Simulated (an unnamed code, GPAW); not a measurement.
## Optical response of a layer of ZnCl2 (model structure)

Aim: how much light one layer of ZnCl2 (model structure) absorbs, and at which energies. The structure is a model built here, which may or may not match a known phase. The cell is first relaxed with the unnamed code.

Calculated with GPAW 26.7.0; DFT, PBE, plane-wave PAW (GPAW data sets), scalar-relativistic, RPA, optical limit.

**1. Set-up**

The cell holds 3 atoms: 1 Zn and 2 Cl. Cell: a = 3.638 Å, b = 3.638 Å, c = 29.221 Å, α = 90.0°, β = 90.0°, γ = 60.2°. All Cd replaced by Zn in a single layer of CdCl2. Vacuum lies along c. The height across the vacuum is the one that the program set for its solve, not the one typed.

**2. Relaxation**

The structure was built or cut out here, so it is relaxed before any spectrum is computed.

This step: DFT, PBE, plane-wave PAW, default files, scalar-relativistic, relaxation (unnamed code).

The input, input.yaml:

```yaml
crystal:
  lattice:
    - [3.63839515, 0.0, 0.0]
    - [1.80702624, 3.15763662, 0.0]
    - [0.0, 0.0, 18.87396684]
  atoms:
    - { symbol: Zn, position: [0.66717091, 0.66549302, 0.5] }
    - { symbol: Cl, position: [-5.0e-09, 5.0e-09, 0.57180388] }
    - { symbol: Cl, position: [0.334341825, 0.330986035, 0.42819612] }
  periodic: [true, true, false]
kpoints:
  mp_grid: { grid: [7, 7, 1] }
scf:
  occupations: { method: fermi_dirac, width: 0.05 }
hamiltonian:
  xc: pbe
output:
  forces: true
  stress: true
relax:
  f_tol: 0.02
  max_steps: 50
  cell: {}
```

Started as:

```console
dft run input.yaml --threads 1 --pin off --max-ram 4096MiB --backend cpu --events-out ev --progress --plain --runs-dir out
```

Numbers of over 12 decimals in the logs are rounded to 6 here.

Output:

```text
Warning: crystal.periodic: the lattice vector that does not repeat stood 0.000° off the slab's normal, 18.874 Å along it as the deck builds it. The run solves the slab on a vector along the normal, 29.221 Å long, with every atom where it was (on the deck's vector they left 16.16 Å outside them, and the widest stretch free of ions among them is 1.36 Å). A fractional position that the run reports is one of the run's ce [...]
crystal.periodic: the lattice vector that does not repeat stood 0.000° off the slab's normal, 18.874 Å along it as the deck builds it. The run solves the slab on a vector along the normal, 29.221 Å long, with every atom where it was (on the deck's vector they left 16.16 Å outside them, and the widest stretch free of ions among them is 1.36 Å). A fractional position that the run reports is one of the run's cell, which [...]
Engine: dft, aarch64-unknown-linux-gnu
Pseudopotentials: kind: paw
Pseudopotential: Zn, paw, valence charge 12, recommended cutoff 420 eV (normal), Zn.paw
Pseudopotential: Cl, paw, valence charge 7, recommended cutoff 420 eV (normal), Cl.paw
Functional definition: PBE
  parameter kappa = 0.804
  parameter beta = 0.066725
  exchange = pbe_x(kappa = kappa, mu = beta*pi^2/3)
  correlation = pbe_c(beta = beta)
Crystal: 3 atoms, lattice volume = 335.711 Å³
Basis set: ecut = 420 eV, 6465 PW (Γ), exchange–correlation on 50×50×400 points (8 copies of the dense FFT grid, shifted against one another)
Bands: 17, of which v1, the nominal top of the filled ones, is band 13 counted from 1 (12 counted from 0)
Symmetry: 2 space group operations
Space group: P-1 (ITA 2), of the structure as read, at distance tolerance 7.0e-5 Å
k-points: 25 of 49
Non-local potential: Zn, projectors of the file, l = 0: 2, l = 1: 2, l = 2: 3, l = 3: 1
Non-local potential: Cl, projectors of the file, l = 0: 2, l = 1: 2, l = 2: 2
PAW form: soft (Blöchl's): semilocal exchange-correlation on the pseudo side does not see the compensation charge
PAW one-centre angular grid: Zn, 590 points (default); XC on 64 Gauss nodes
PAW one-centre angular grid: Cl, 110 points (default); XC on 64 Gauss nodes
Initial density: superposition of atomic densities (neutral atoms: chi_scale 0, normalization atom), corrected by the library's trained network
Initial wavefunctions: pseudopotential atomic-orbital guess
Functional: x = pbe(κ = 0.804, μ = 0.219515), c = pbe(β = 0.066725)
SCF iter   1: F=—  HF=-5481.280567 eV  |F-HF|=—  |Δ(HF+E_count)|=         —  Δρ=5.55e-4  dr2=7.57e-4  ethr=1.77e-3  ⟨swp⟩=13.4  Hψ=3955  notcnv=0
preconditioner: auto → none  [insulator: Δε(μ)=4.370 eV  Ē_g=12.155 eV  σ=0.050 eV  W_gap=1.00  n_scr=16 (ndim 8)  ℏωp=10.3 eV  f_vac=0.784  D(μ)=0.00/eV (n_scr^D=0)  ε∞_Penn≈1.7]
SCF iter   2: F=—  HF=-5481.282425 eV  |F-HF|=—  |Δ(HF+E_count)|=   1.86e-3  Δρ=3.73e-4  dr2=1.20e-3  ethr=2.91e-6  ⟨swp⟩=3.7  Hψ=1485  notcnv=0
SCF iter   3: F=—  HF=-5481.282154 eV  |F-HF|=—  |Δ(HF+E_count)|=   2.70e-4  Δρ=1.78e-4  dr2=6.11e-5  ethr=2.91e-6  ⟨swp⟩=2.4  Hψ=653  notcnv=0
SCF iter   4: F=—  HF=-5481.282240 eV  |F-HF|=—  |Δ(HF+E_count)|=   8.56e-5  Δρ=7.57e-5  dr2=5.70e-5  ethr=2.35e-7  ⟨swp⟩=3.3  Hψ=1046  notcnv=0
SCF iter   5: F=—  HF=-5481.282226 eV  |F-HF|=—  |Δ(HF+E_count)|=   1.38e-5  Δρ=4.52e-5  dr2=5.79e-6  ethr=2.19e-7  ⟨swp⟩=2.0  Hψ=712  notcnv=0
SCF iter   6: F=—  HF=-5481.282225 eV  |F-HF|=—  |Δ(HF+E_count)|=   1.47e-6  Δρ=7.81e-6  dr2=6.41e-7  ethr=2.23e-8  ⟨swp⟩=2.8  Hψ=781  notcnv=0
SCF iter   7: F=—  HF=-5481.282225 eV  |F-HF|=—  |Δ(HF+E_count)|=   2.96e-8  Δρ=4.44e-6  dr2=1.75e-7  ethr=2.47e-9  ⟨swp⟩=2.1  Hψ=656  notcnv=0
SCF iter   8: F=-5481.282225 eV  HF=-5481.282225 eV  |F-HF|=1.57e-8  |Δ(HF+E_count)|=   3.64e-8  Δρ=1.39e-6  dr2=1.91e-8  ethr=3.85e-10  ⟨swp⟩=6.0  Hψ=1922  notcnv=0
SCF 1 converged in 8 iterations: F = -5481.282225 eV  dr2 = 1.91e-8
  greatest PAW one-centre occupation: 0.990 electrons in one spin orbital (limit 2), on the Zn atom at site 0 (counted from 0), in its partial waves of l = 2
relax step   1: F+E_penalty+E_count = -5481.28222456 eV  Δ(F+E_penalty+E_count) = +0.000e0 eV  max|allowed force component| = 2.355e-2 eV/Å  Δτ_max = 0.0000 Å  P = -0.652 N/m  Ω = 335.711 Å³  fix = [c, alpha, beta]  reactions: c +0.000 N/m; alpha +0.000, beta +0.000 N/m/rad  (8 SCF iters, dr2 threshold 1.00e-7 eV, accepted)
Crystal: 3 atoms, lattice volume = 331.747 Å³
Basis set: ecut = 420 eV, 6417 PW (Γ), exchange–correlation on 50×50×400 points (8 copies of the dense FFT grid, shifted against one another)
Initial density: handed on by an earlier stage of this run
Initial wavefunctions: those handed on with the density
iter 1 solved again at ethr=8.67e-7 eV; its pass at ethr=3.10e-3 eV (dr2=2.25e-4 eV) is discarded
SCF iter   1: F=—  HF=-5481.286317 eV  |F-HF|=—  |Δ(HF+E_count)|=         —  Δρ=2.91e-4  dr2=2.48e-4  ethr=8.67e-7  ⟨swp⟩=3.4  Hψ=3709  notcnv=0
preconditioner: auto → none  [insulator: Δε(μ)=4.420 eV  Ē_g=12.201 eV  σ=0.050 eV  W_gap=1.00  n_scr=16 (ndim 8)  ℏωp=10.4 eV  f_vac=0.783  D(μ)=0.00/eV (n_scr^D=0)  ε∞_Penn≈1.7]
SCF iter   2: F=—  HF=-5481.286253 eV  |F-HF|=—  |Δ(HF+E_count)|=   6.43e-5  Δρ=1.22e-4  dr2=3.31e-5  ethr=8.67e-7  ⟨swp⟩=2.9  Hψ=792  notcnv=0
SCF iter   3: F=—  HF=-5481.286249 eV  |F-HF|=—  |Δ(HF+E_count)|=   4.28e-6  Δρ=4.31e-5  dr2=1.02e-5  ethr=1.27e-7  ⟨swp⟩=3.8  Hψ=1036  notcnv=0
SCF iter   4: F=-5481.286247 eV  HF=-5481.286247 eV  |F-HF|=1.77e-8  |Δ(HF+E_count)|=   2.16e-6  Δρ=1.24e-5  dr2=2.70e-7  ethr=1.15e-9  ⟨swp⟩=5.8  Hψ=2484  notcnv=0
SCF 2 converged in 4 iterations: F = -5481.286247 eV  dr2 = 2.70e-7
relax step   2: F+E_penalty+E_count = -5481.28624657 eV  Δ(F+E_penalty+E_count) = -4.022e-3 eV  max|allowed force component| = 3.801e-2 eV/Å  Δτ_max = 0.0107 Å  P = -0.369 N/m  Ω = 331.747 Å³  energy of the carried Pulay correction = +2.309e-4 eV  fix = [c, alpha, beta]  reactions: c -0.000 N/m; alpha -0.000, beta +0.000 N/m/rad  (4 SCF iters, dr2 threshold 3.00e-7 eV, accepted)
Crystal: 3 atoms, lattice volume = 326.589 Å³
Basis set: ecut = 420 eV, 6307 PW (Γ), exchange–correlation on 50×50×400 points (8 copies of the dense FFT grid, shifted against one another)
iter 1 solved again at ethr=7.32e-6 eV; its pass at ethr=3.10e-3 eV (dr2=1.90e-3 eV) is discarded
SCF iter   1: F=—  HF=-5481.279258 eV  |F-HF|=—  |Δ(HF+E_count)|=         —  Δρ=6.20e-4  dr2=1.99e-3  ethr=7.32e-6  ⟨swp⟩=2.6  Hψ=3525  notcnv=0
preconditioner: auto → none  [insulator: Δε(μ)=4.574 eV  Ē_g=12.342 eV  σ=0.050 eV  W_gap=1.00  n_scr=16 (ndim 8)  ℏωp=10.5 eV  f_vac=0.785  D(μ)=0.00/eV (n_scr^D=0)  ε∞_Penn≈1.7]
SCF iter   2: F=—  HF=-5481.278869 eV  |F-HF|=—  |Δ(HF+E_count)|=   3.89e-4  Δρ=3.61e-4  dr2=4.76e-4  ethr=7.32e-6  ⟨swp⟩=2.8  Hψ=694  notcnv=0
SCF iter   3: F=—  HF=-5481.278759 eV  |F-HF|=—  |Δ(HF+E_count)|=   1.10e-4  Δρ=1.60e-4  dr2=4.91e-5  ethr=1.83e-6  ⟨swp⟩=3.2  Hψ=860  notcnv=0
SCF iter   4: F=—  HF=-5481.278742 eV  |F-HF|=—  |Δ(HF+E_count)|=   1.75e-5  Δρ=7.30e-5  dr2=8.82e-6  ethr=1.89e-7  ⟨swp⟩=2.4  Hψ=813  notcnv=0
SCF iter   5: F=—  HF=-5481.278741 eV  |F-HF|=—  |Δ(HF+E_count)|=   8.66e-7  Δρ=1.48e-5  dr2=3.38e-7  ethr=3.39e-8  ⟨swp⟩=2.7  Hψ=741  notcnv=0
SCF iter   6: F=-5481.278741 eV  HF=-5481.278741 eV  |F-HF|=7.64e-9  |Δ(HF+E_count)|=   2.26e-7  Δρ=3.55e-6  dr2=2.10e-8  ethr=9.43e-10  ⟨swp⟩=6.0  Hψ=2065  notcnv=0
SCF 3 converged in 6 iterations: F = -5481.278741 eV  dr2 = 2.10e-8
relax step   3: F+E_penalty+E_count = -5481.27874126 eV  Δ(F+E_penalty+E_count) = +7.505e-3 eV  max|allowed force component| = 2.612e-1 eV/Å  Δτ_max = 0.0289 Å  P = +0.679 N/m  Ω = 326.589 Å³  energy of the carried Pulay correction = +5.356e-4 eV  fix = [c, alpha, beta]  (6 SCF iters, dr2 threshold 2.45e-7 eV, rejected (line search))
[...]
relax step   4: F+E_penalty+E_count = -5481.28764590 eV  Δ(F+E_penalty+E_count) = -1.399e-3 eV  max|allowed force component| = 3.117e-3 eV/Å  Δτ_max = 0.0012 Å  P = -0.093 N/m  Ω = 329.228 Å³  energy of the carried Pulay correction = +3.791e-4 eV  fix = [c, alpha, beta]  reactions: c -0.000 N/m; alpha -0.000, beta -0.000 N/m/rad  (10 SCF iters, accepted)
[...]
relax step   5: F+E_penalty+E_count = -5481.28781088 eV  Δ(F+E_penalty+E_count) = -1.650e-4 eV  max|allowed force component| = 1.570e-3 eV/Å  Δτ_max = 0.0019 Å  P = +0.003 N/m  Ω = 328.166 Å³  energy of the carried Pulay correction = +4.420e-4 eV  fix = [c, alpha, beta]  reactions: c +0.000 N/m; alpha -0.000, beta +0.000 N/m/rad  (5 SCF iters, dr2 threshold 1.84e-8 eV, accepted)
Initial wavefunctions: pseudopotential atomic-orbital guess (no wavefunctions were taken with the density)
iter 1 solved again at ethr=4.64e-6 eV; its pass at ethr=3.10e-3 eV (dr2=1.21e-3 eV) is discarded
SCF iter   1: F=—  HF=-5481.287384 eV  |F-HF|=—  |Δ(HF+E_count)|=         —  Δρ=1.52e-5  dr2=2.29e-7  ethr=4.64e-6  ⟨swp⟩=4.2  Hψ=5388  notcnv=0
eigensolver tolerance schedule: the retry pair's looser diagonalisation over-reported the residual by 5262.54 of it (diagonalisation noise at an unbounded share of the residual, at the tolerance the schedule requests for it); recorded, not acted on — ethr = c·dr2/N_el stays at c = 1.0e-1
preconditioner: auto → none  [insulator: Δε(μ)=4.467 eV  Ē_g=12.232 eV  σ=0.050 eV  W_gap=1.00  n_scr=16 (ndim 8)  ℏωp=10.5 eV  f_vac=0.783  D(μ)=0.00/eV (n_scr^D=0)  ε∞_Penn≈1.7]
SCF iter   2: F=—  HF=-5481.287374 eV  |F-HF|=—  |Δ(HF+E_count)|=   9.97e-6  Δρ=1.80e-5  dr2=4.92e-7  ethr=8.82e-10  ⟨swp⟩=4.7  Hψ=1459  notcnv=0
SCF iter   3: F=—  HF=-5481.287374 eV  |F-HF|=—  |Δ(HF+E_count)|=   1.22e-7  Δρ=5.30e-6  dr2=1.29e-7  ethr=8.82e-10  ⟨swp⟩=2.0  Hψ=700  notcnv=0
SCF iter   4: F=—  HF=-5481.287374 eV  |F-HF|=—  |Δ(HF+E_count)|=   7.76e-8  Δρ=1.19e-6  dr2=6.55e-9  ethr=4.95e-10  ⟨swp⟩=3.0  Hψ=851  notcnv=0
SCF iter   5: F=—  HF=-5481.287374 eV  |F-HF|=—  |Δ(HF+E_count)|=   1.60e-9  Δρ=3.24e-7  dr2=1.41e-10  ethr=2.52e-11  ⟨swp⟩=3.1  Hψ=832  notcnv=0
SCF iter   6: F=-5481.287374 eV  HF=-5481.287374 eV  |F-HF|=5.46e-11  |Δ(HF+E_count)|=  1.30e-10  Δρ=1.16e-7  dr2=1.60e-11  ethr=1.00e-12  ⟨swp⟩=6.3  Hψ=3133  notcnv=0
SCF 6 converged in 6 iterations: F = -5481.287374 eV  dr2 = 1.60e-11
relax step   6: F+E_penalty+E_count = -5481.28737433 eV  Δ(F+E_penalty+E_count) = +4.366e-4 eV  max|allowed force component| = 1.565e-3 eV/Å  Δτ_max = 0.0000 Å  P = +0.002 N/m  Ω = 328.166 Å³  fix = [c, alpha, beta]  reactions: c +0.000 N/m; alpha -0.000, beta +0.000 N/m/rad  stress off target by 1.22e-2 N/m on what of the cell is left free  SCF on the basis re-selected at this cell (its energy is not comparable with the rows above)  (6 SCF iters)
basis re-selected at this cell: Δ(F+E_penalty+E_count) = +4.366e-4 eV, ΔP = -0.000 N/m vs the last step (what re-selecting the basis moved, of the pressure what is left beyond the Pulay correction that the steps carried, after the strain that the cell walked since its last selection, with what the two solves' SCF thresholds leave and, on support functions, any second-order correction that the steps lacked; it is no m [...]
SCF converged after 6 iterations
Free energy (F): -5481.287374 eV
Harris-Foulkes:  -5481.287374 eV  (|F-HF|=5.46e-11)
Internal energy: -5481.287374 eV  (E = F + TS)
E sigma→0 (E₀):  -5481.287374 eV
Fermi energy:    -5.593061 eV
--- Per-component energies (eV) ---
  E_band       = -323.519933
  E_kinetic    = 451.974269
  E_local      = -35072.222710  (includes V_loc(G=0)·N_el)
  E_nonlocal   = 676.595979
  E_hartree    = 17156.756650
  E_xc         = -349.454605
  E_vxc        = -293.528795  (∫ρ·V_xc dr)
  E_paw        = -3151.802592  (= ΣΔE_a)
  E_vpaw       = -399.851815  (= ΣTr[D̂ρ^β])
  E_aug_tail   = -0.000183  (compensation charges beyond the density's cutoff)
  E_ewald      = 14806.865819
  E_smearing   = -0.000000  (= −TS)
  E_closure    = 0.000000  (closes the sum)
  Σ components = -5481.287374   (vs F -5481.287374, Δ=0.00e0)
--- Forces (eV/Å), atoms counted from 1 ---
  atom   1  Zn     0.00000000     0.00000000     0.00000000
  atom   2  Cl     0.00156509     0.00001847     0.00028910
  atom   3  Cl    -0.00156509    -0.00001847    -0.00028910
  max |Σ_I F_I| component: 0.00e0 eV/Å
--- 2D stress c σ (N/m, compression-positive) ---
        0.001770       0.009772       0.000000
        0.009772       0.003135       0.000000
        0.000000       0.000000       0.000000
  P = ½ c Tr σ = 0.0025 N/m
--- Relaxed structure (5 steps of the walk, 4 accepted, 1 SCFs on fresh bases) ---
  F+E_penalty+E_count = -5481.28737433 eV   max|allowed force component| = 1.565e-3 eV/Å   (the final SCF, on the basis selected at the relaxed cell)
  cell:  # Å, volume = 328.1657 Å³
    - [3.601202, 0.00465457, 0]
    - [1.792593, 3.120863, 0]
    - [0, 0, 29.220896]
  atoms:
    - { symbol: Zn, position: [0.667171, 0.66549302, 0.322953] }
    - { symbol: Cl, position: [-6.198832955167308e-6, -0.00116394, 0.369763] }
    - { symbol: Cl, position: [0.334348, 0.332150, 0.276143] }
```

The job ended after 39 s (1 thread of Arm Neoverse V2, shared host; peak memory 0.52 GiB).

With the open boundary the program solves in a cell lengthened to 29.2 Å along the normal; volumes below are of that cell.

Step by step:

| step | energy less that of the first step (eV) | largest force component (eV/Å) | volume (Å³) |
| --- | --- | --- | --- |
| 1 | 0.0000 | 0.0235 | 335.71 |
| 2 | -0.0040 | 0.0380 | 331.75 |
| 3 | 0.0035 | 0.2612 | 326.59 |
| 4 | -0.0054 | 0.0031 | 329.23 |
| 5 | -0.0056 | 0.0016 | 328.17 |
| 6* | -0.0051 | 0.0016 | 328.17 |

Relaxation steps marked * repeat the geometry before them on a plane-wave basis chosen anew for their cell, so energy and pressure can jump there. Relaxation step 3 was tried and not accepted.

The run keeps the 2 symmetry operations that it works with, so distortions that break them were not tested.

| cell as run | before | after | change |
| --- | --- | --- | --- |
| a (Å) | 3.638 | 3.601 | -1.0 % |
| b (Å) | 3.638 | 3.599 | -1.1 % |
| γ (°) | 60.22 | 60.05 | -0.3 % |

The atoms that moved most (Å, along periodic axes as changes of fractional coordinates times the final cell, across vacuum about the mean position):

| atom | dx | dy | dz | length |
| --- | --- | --- | --- | --- |
| Cl2 | -0.002 | -0.004 | 0.013 | 0.013 |
| Cl3 | 0.002 | 0.004 | -0.013 | 0.013 |

The relaxed structure:

```cif
data_structure
_symmetry_space_group_name_H-M 'P 1'
_symmetry_Int_Tables_number 1
_cell_length_a 3.6012
_cell_length_b 3.5991
_cell_length_c 29.2209
_cell_angle_alpha 90.000
_cell_angle_beta 90.000
_cell_angle_gamma 60.053
_cell_volume 328.17
loop_
_atom_site_label
_atom_site_type_symbol
_atom_site_fract_x
_atom_site_fract_y
_atom_site_fract_z
_atom_site_occupancy
Zn1 Zn 0.66717 0.66549 0.32295 1
Cl2 Cl 0.99999 0.99884 0.36976 1
Cl3 Cl 0.33435 0.33215 0.27614 1
```

The relaxation ends with a largest force component of 0.0016 eV/Å.

(Continued in part 2 of 2.)

[Machine, clock and banner lines and Python warnings are left out of the logs.]

[Logs are printed without paths, hosts, clocks, repeated set-up lines and the standing remarks that a program may print on its own settings, such as how far it seeks lower states.]

[Hosts, paths, dates, database ids (printed as entryN), source tags and the programs' standing remarks are cut or masked in the printed files.]
